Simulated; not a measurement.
# Screening in Si3NiP4 (I-42m), part 2 of 2

Wanted: ε∞ of Si3NiP4 (I-42m) from perturbation theory, a sum over states and the RPA step of G0W0, with cost.

Linear response on LDA, plane waves, PAW. Known limits of the many-body steps: not at the basis limit; no spin polarisation; d states lean on the start; coarse k mesh.

So far. Step 2 (Response to a homogeneous field): One over ε∞ averages 0.05, well under the quarter of exact exchange in PBE0, which by this rule of thumb may open the gap too far.

In doubt: one-shot GW on d or f shells is unsure (step 4), so the values of those runs are not to be relied on.

**3. Independent-particle spectrum**

The independent-particle spectrum shows where the oscillator strength lies, before excitons and local fields.

This step: independent-particle optics on LDA, plane waves, PAW.

The input, input.yaml:

```yaml
crystal:
  lattice:
    - [-2.5799, 2.5799, 5.175]
    - [2.5799, -2.5799, 5.175]
    - [2.5799, 2.5799, -5.175]
  atoms:
    - { symbol: Si, position: [0.5, 0.5, 0.0] }
    - { symbol: Si, position: [0.25, 0.75, 0.5] }
    - { symbol: Si, position: [0.75, 0.25, 0.5] }
    - { symbol: Ni, position: [0.0, 0.0, 0.0] }
    - { symbol: P, position: [0.6386, 0.1242, 0.0] }
    - { symbol: P, position: [0.8758, 0.8758, 0.5144] }
    - { symbol: P, position: [0.1242, 0.6386, 0.0] }
    - { symbol: P, position: [0.3614, 0.3614, 0.4856] }
kpoints:
  mp_grid: { grid: [6, 6, 6] }
hamiltonian:
  xc: lda
scf:
  occupations: { method: fixed }
  n_extra_bands: 94
output:
  optics: { e_range: [0, 25], de: 0.1, sigma: 0.2 }
```

The run is started by

```console
> dft run input.yaml --threads 3 --pin off --max-ram 92160MiB --backend cuda --events-out ev --progress --plain --runs-dir out --devices 1 --max-vram 13GiB
```

Numbers of over 12 decimals in the logs are rounded to 6 here.

Log:

```text
[...]
GPUs: using 1 of 1 available (devices: 1).
[...]
GPU FFT provider: cuFFT
GPU libraries: cuBLAS 13.8.2, cuFFT 12.4.0, cuSOLVER 12.3.4
Crystal: 8 atoms, lattice volume = 137.777 Å³
Basis set: ecut = 420 eV, 2705 PW (Γ)
Bands: 119, of which v1, the nominal top of the filled ones, is band 25 counted from 1 (24 counted from 0)
Symmetry: 8 space group operations
[...]
k-points: 30 of 216 (time reversal used)
[...]
GPU buffer pool allocated for 91125 grid points (all kernels)
[...]
SCF iter   1: F=—  HF=-10505.570424 eV  |F-HF|=—  |Δ(HF+E_count)|=         —  Δρ=8.81e-3  dr2=6.29e-2  ethr=1.77e-3  ⟨swp⟩=4.9  Hψ=12815  notcnv=0  defer=2743
[...]
SCF iter  11: F=-10505.559126 eV  HF=-10505.559126 eV  |F-HF|=3.64e-12  |Δ(HF+E_count)|=  1.09e-11  Δρ=3.68e-8  dr2=1.33e-12  ethr=1.00e-12  ⟨swp⟩=13.3  Hψ=32061  notcnv=0
SCF 1 converged in 11 iterations: F = -10505.559126 eV  dr2 = 1.33e-12
[...]
Optics k sum: 0 of 30 k-points
Optics k sum: 2 of 30 k-points
[...]
Optics k sum: 30 of 30 k-points
[...]
SCF converged after 11 iterations
Free energy (F): -10505.559126 eV
[...]
Internal energy: -10505.559126 eV  (E = F + TS)
E sigma→0 (E₀):  -10505.559126 eV
Fermi energy:    8.615264 eV
[...]
--- Band table (eV; the first three rows and the last of 30) ---
  k-point 0: bands = [... 21 lower, 6.9639, 8.1970, 8.6153, 8.6153, 9.1152, 9.3011, 10.7621, 10.7621, ... 90 higher]
  k-point 1: bands = [... 21 lower, 6.9892, 7.5341, 7.8336, 8.5558, 9.2139, 10.6729, 10.7897, 11.0004, ... 90 higher]
  k-point 2: bands = [... 21 lower, 7.0210, 7.3328, 7.7047, 8.4490, 9.6312, 10.2301, 10.7385, 11.1117, ... 90 higher]
  k-point 29: bands = [... 21 lower, 6.3771, 7.5894, 7.5894, 7.6792, 8.9090, 9.0054, 9.0054, 9.2240, ... 90 higher]
```

Wall time 52 s (1 × NVIDIA H100 80GB HBM3 (shared by 6 runs) with 3 threads of AMD EPYC 7R13 (Zen 3), shared host); peak memory 2.1 GiB; 68 s of CPU time.

Numbers from this step:

```yaml
eps_infinity_without_local_fields_xx_yy_zz: 19.06, 19.06, 20.24
electrons_in_the_f_sum_xx_yy_zz: 33.71, 33.71, 33.70
bands_in_the_explicit_sum_the_static_value_is_completed_to_all_bands: 119
```

The sum gives ε∞ = 19.06 and 20.24 without local fields.

The ε₂ has structure finer than the step of the table below, so its rows give means over 1 eV, whole bins alone (the curve runs from 0 to 25 eV). Peaks (eV: height): xx=yy 2.5: 24.3, 4.8: 17.7; zz 2.7: 32.4, 5.3: 20.4.

Independent particles, no local fields, Gaussian width 0.2 eV. ε₂ against photon energy; means over each step:

```csv
photon energy (eV),xx=yy,zz
1,3.83,3.74
2,15.6,19.1
3,18.4,23.4
4,14.6,9.06
5,16.5,16.5
6,10.7,11.4
7,6.14,5.76
8,3.74,3.67
9,2.41,2.20
10,1.68,1.59
11,1.22,1.21
12,0.929,0.983
13,0.709,0.788
14,0.585,0.617
15,0.490,0.472
16,0.407,0.369
17,0.320,0.306
18,0.265,0.265
19,0.212,0.209
20,0.169,0.178
21,0.136,0.144
22,0.117,0.120
23,0.103,0.105
24,0.0892,0.0928
```

Independent particles, no local fields, Gaussian width 0.2 eV. Loss function against photon energy; read off at these points:

```csv
photon energy (eV),xx=yy,zz
0.0,0,0
1.0,0.00483,0.00363
2.0,0.0188,0.0176
3.0,0.0544,0.0397
4.0,0.0657,0.0958
5.0,0.0577,0.0529
6.0,0.0716,0.0625
7.0,0.0921,0.0910
8.0,0.113,0.111
9.0,0.149,0.148
10.0,0.184,0.189
11.0,0.251,0.270
12.0,0.321,0.378
13.0,0.450,0.453
14.0,0.629,0.577
15.0,0.891,0.828
16.0,1.29,1.24
17.0,2.05,2.24
18.0,3.19,3.23
19.0,4.74,4.79
19.3,4.85,4.91
19.6,4.97,4.65
20.0,4.38,3.98
21.0,2.51,2.59
22.0,1.32,1.34
23.0,0.826,0.811
24.0,0.525,0.561
25.0,0.414,0.425
```

Independent particles, no local fields, Gaussian width 0.2 eV. ε₁ against photon energy:

```csv
photon energy (eV),xx=yy,zz
0.0,19.0,20.2
0.5,20.2,21.4
1.0,23.2,25.4
1.5,23.2,26.9
2.0,23.1,25.9
2.5,14.1,16.2
3.0,3.79,-4.58
3.5,6.18,-3.38
4.0,4.12,4.40
4.5,5.12,6.07
5.0,-0.978,5.56
5.5,-4.68,-5.61
6.0,-5.85,-7.30
6.5,-5.80,-6.57
7.0,-5.40,-5.47
7.5,-4.88,-4.80
8.0,-4.39,-4.46
8.5,-3.75,-3.90
9.0,-3.20,-3.13
9.5,-2.86,-2.74
10.0,-2.49,-2.43
10.5,-2.18,-2.02
11.0,-1.83,-1.74
11.5,-1.63,-1.55
12.0,-1.43,-1.29
12.5,-1.25,-1.21
13.0,-1.03,-1.06
13.5,-0.901,-0.917
14.0,-0.765,-0.826
14.5,-0.649,-0.699
15.0,-0.556,-0.589
15.5,-0.464,-0.487
16.0,-0.389,-0.400
16.5,-0.325,-0.305
17.0,-0.231,-0.209
17.5,-0.174,-0.156
18.0,-0.111,-0.104
18.5,-0.0597,-0.0475
19.0,0.00363,0.00849
19.5,0.0456,0.0636
20.0,0.103,0.115
20.5,0.144,0.149
21.0,0.187,0.186
21.5,0.234,0.233
22.0,0.274,0.274
22.5,0.307,0.305
23.0,0.338,0.341
23.5,0.367,0.367
24.0,0.402,0.398
24.5,0.426,0.423
25.0,0.449,0.450
```

**4. RPA screening from the G0W0 run**

G0W0 replaces the xc potential by the self-energy, built once from these orbitals. Only a window of levels is corrected, while the sums run over the empty bands that the input names.

This step: G0W0 on LDA, plane waves, PAW.

input.yaml, as its differences from that of step 3:

```diff
@@ -15,3 +15,3 @@
 kpoints:
-  mp_grid: { grid: [6, 6, 6] }
+  mp_grid: { grid: [4, 4, 4] }
 hamiltonian:
@@ -20,4 +20,7 @@
   occupations: { method: fixed }
-  n_extra_bands: 94
-output:
-  optics: { e_range: [0, 25], de: 0.1, sigma: 0.2 }
+gw:
+  n_empty_bands: 1091
+  ecut_chi: 230.0
+  qp_bands: [v2, c2]
+  qp_kpoints: band_edges
+  screening: { model: contour_deformation }
```

Log:

```text
GPUs: using 1 of 1 available (devices: 1).
[...]
GPU FFT provider: cuFFT
GPU libraries: cuBLAS 13.8.2, cuFFT 12.4.0, cuSOLVER 12.3.4
Crystal: 8 atoms, lattice volume = 137.777 Å³
Basis set: ecut = 420 eV, 2705 PW (Γ)
Bands: 33, of which v1, the nominal top of the filled ones, is band 25 counted from 1 (24 counted from 0)
Symmetry: 8 space group operations
[...]
k-points: 13 of 64 (time reversal used)
[...]
1    27     10.6293    -9.5474    -4.5019   -14.2917  0.7385    10.8732    10.8717  root
[...]
12    24      7.5892   -20.9874     2.5209   -18.4649  0.6989     7.5876     7.5876  root
    12    25      7.6803   -30.6169     4.3368   -26.5896  0.6561     7.9860     7.9898  root
    12    26      8.9090    -9.1674    -3.7827   -13.1641  0.7570     9.1238     9.1230  root
    12    27      9.0048   -15.5602    -2.4369   -18.3442  0.7328     9.3535     9.3519  root
[key lines of the parts left out:]
SCF converged after 8 iterations
Free energy (F): -10505.548452 eV
Fermi energy:    8.615041 eV
```

It took 3.1 min on 1 × NVIDIA H100 80GB HBM3 (shared by 6 runs) with 3 threads; peak memory 4.6 GiB.

This step gave:

```
bands summed                                 : 1116
RPA ε∞ on this mesh (eigenvalues)            : 18.86, 18.86, 20.52
plane waves in the screening matrix          : 1065
G0W0 gap on the mesh                         : 0.4952 eV
k of the valence top                         : 0, 0, 0
k of the conduction bottom                   : -0.5, -0.5, -0.5
starting gap on the mesh                     : 0.2940 eV
least direct G0W0 gap on the computed points : 0.8082 eV
```

The gap on the mesh goes from 0.29 eV to 0.50 eV, a correction of +0.20 eV. Between the two edge states, bare exchange in place of the xc potential would open the gap by 6.26 eV, and correlation takes back 6.06 eV.

Mean over the mesh in bins of 0.25 1/Å. The static inverse dielectric function, diagonal by length of q+G:

```csv
length of q+G (Å⁻¹),"static inverse dielectric function, diagonal"
0.33,0.0884
0.54,0.135
1.02,0.270
1.27,0.347
1.76,0.488
2.00,0.554
2.50,0.670
2.76,0.719
3.01,0.760
3.50,0.829
3.75,0.858
4.25,0.907
4.51,0.925
5.00,0.950
5.25,0.959
5.50,0.966
6.00,0.976
6.25,0.980
6.75,0.986
7.00,0.988
7.50,0.992
7.70,0.993
```

**5. The values together**

Times are wall times on 1 × NVIDIA H100 80GB HBM3 (shared by 6 runs) with 3 threads of AMD EPYC 7R13 (Zen 3), shared host, good to a factor of about two.

```csv
method,mesh,"ε∞, low",middle,high,mean,time
perturbation theory (local fields and xc kernel),6×6×6 (response on 640 points),18.31,18.31,19.37,18.67,84 s
sum over states (no local fields),6×6×6,19.06,19.06,20.24,19.45,52 s
"RPA with local fields, on the GW mesh",4×4×4,18.86,18.86,20.52,19.42,3.1 min
```

**6. What came out**

| Quantity | Value |
| --- | --- |
| perturbation theory (local fields and xc kernel) | 18.31, 18.31, 19.37 |
| sum over states (no local fields) | 19.06, 19.06, 20.24 |
| RPA with local fields, on the GW mesh | 18.86, 18.86, 20.52 |

**Reading.** Mean Born effective charge: Si1 2.08, Si2 2.18, Ni4 -3.10, P5 -0.84 e. Distinct peaks of the ε₂ (xx=yy) stand at 2.5 and 4.8 eV; the one at 2.5 eV is strongest. The loss function (xx=yy) has its highest peak at 19.6 eV. The sum without local fields gives 19.45 in the mean against 18.67 by perturbation theory; local fields lower ε∞ and the xc kernel gives part of it back, though the sum also carries the error of its own mesh. The RPA values on the 4×4×4 mesh average 1.04 times those of perturbation theory (means 19.42 and 18.67). Without the xc kernel RPA should lie a little lower; it lies higher here. Perturbation theory sums its response on a denser mesh of its own, so the coarser sum of the GW run is the likely cause. LDA usually puts the gap too low, which tends to raise ε∞. Ions are clamped, so the lattice part of the static constant is not in these numbers.

[Paths, hosts, dates, memory and timing lines, banners, echoed tables and standing remarks are left out of the program output.]

[Logs are printed without paths, hosts, clocks, repeated set-up lines and the standing remarks that a program may print on its own settings, such as how far it seeks lower states.]

[Runs of the session that timed out or met a known fault of the program may be left out.]

[Cells called generated may have been cut or substituted from an entry of the Crystallography Open Database or the Materials Project.]

[Hosts, paths, dates, database ids (printed as entryN), source tags and the programs' standing remarks are cut or masked in the printed files.]
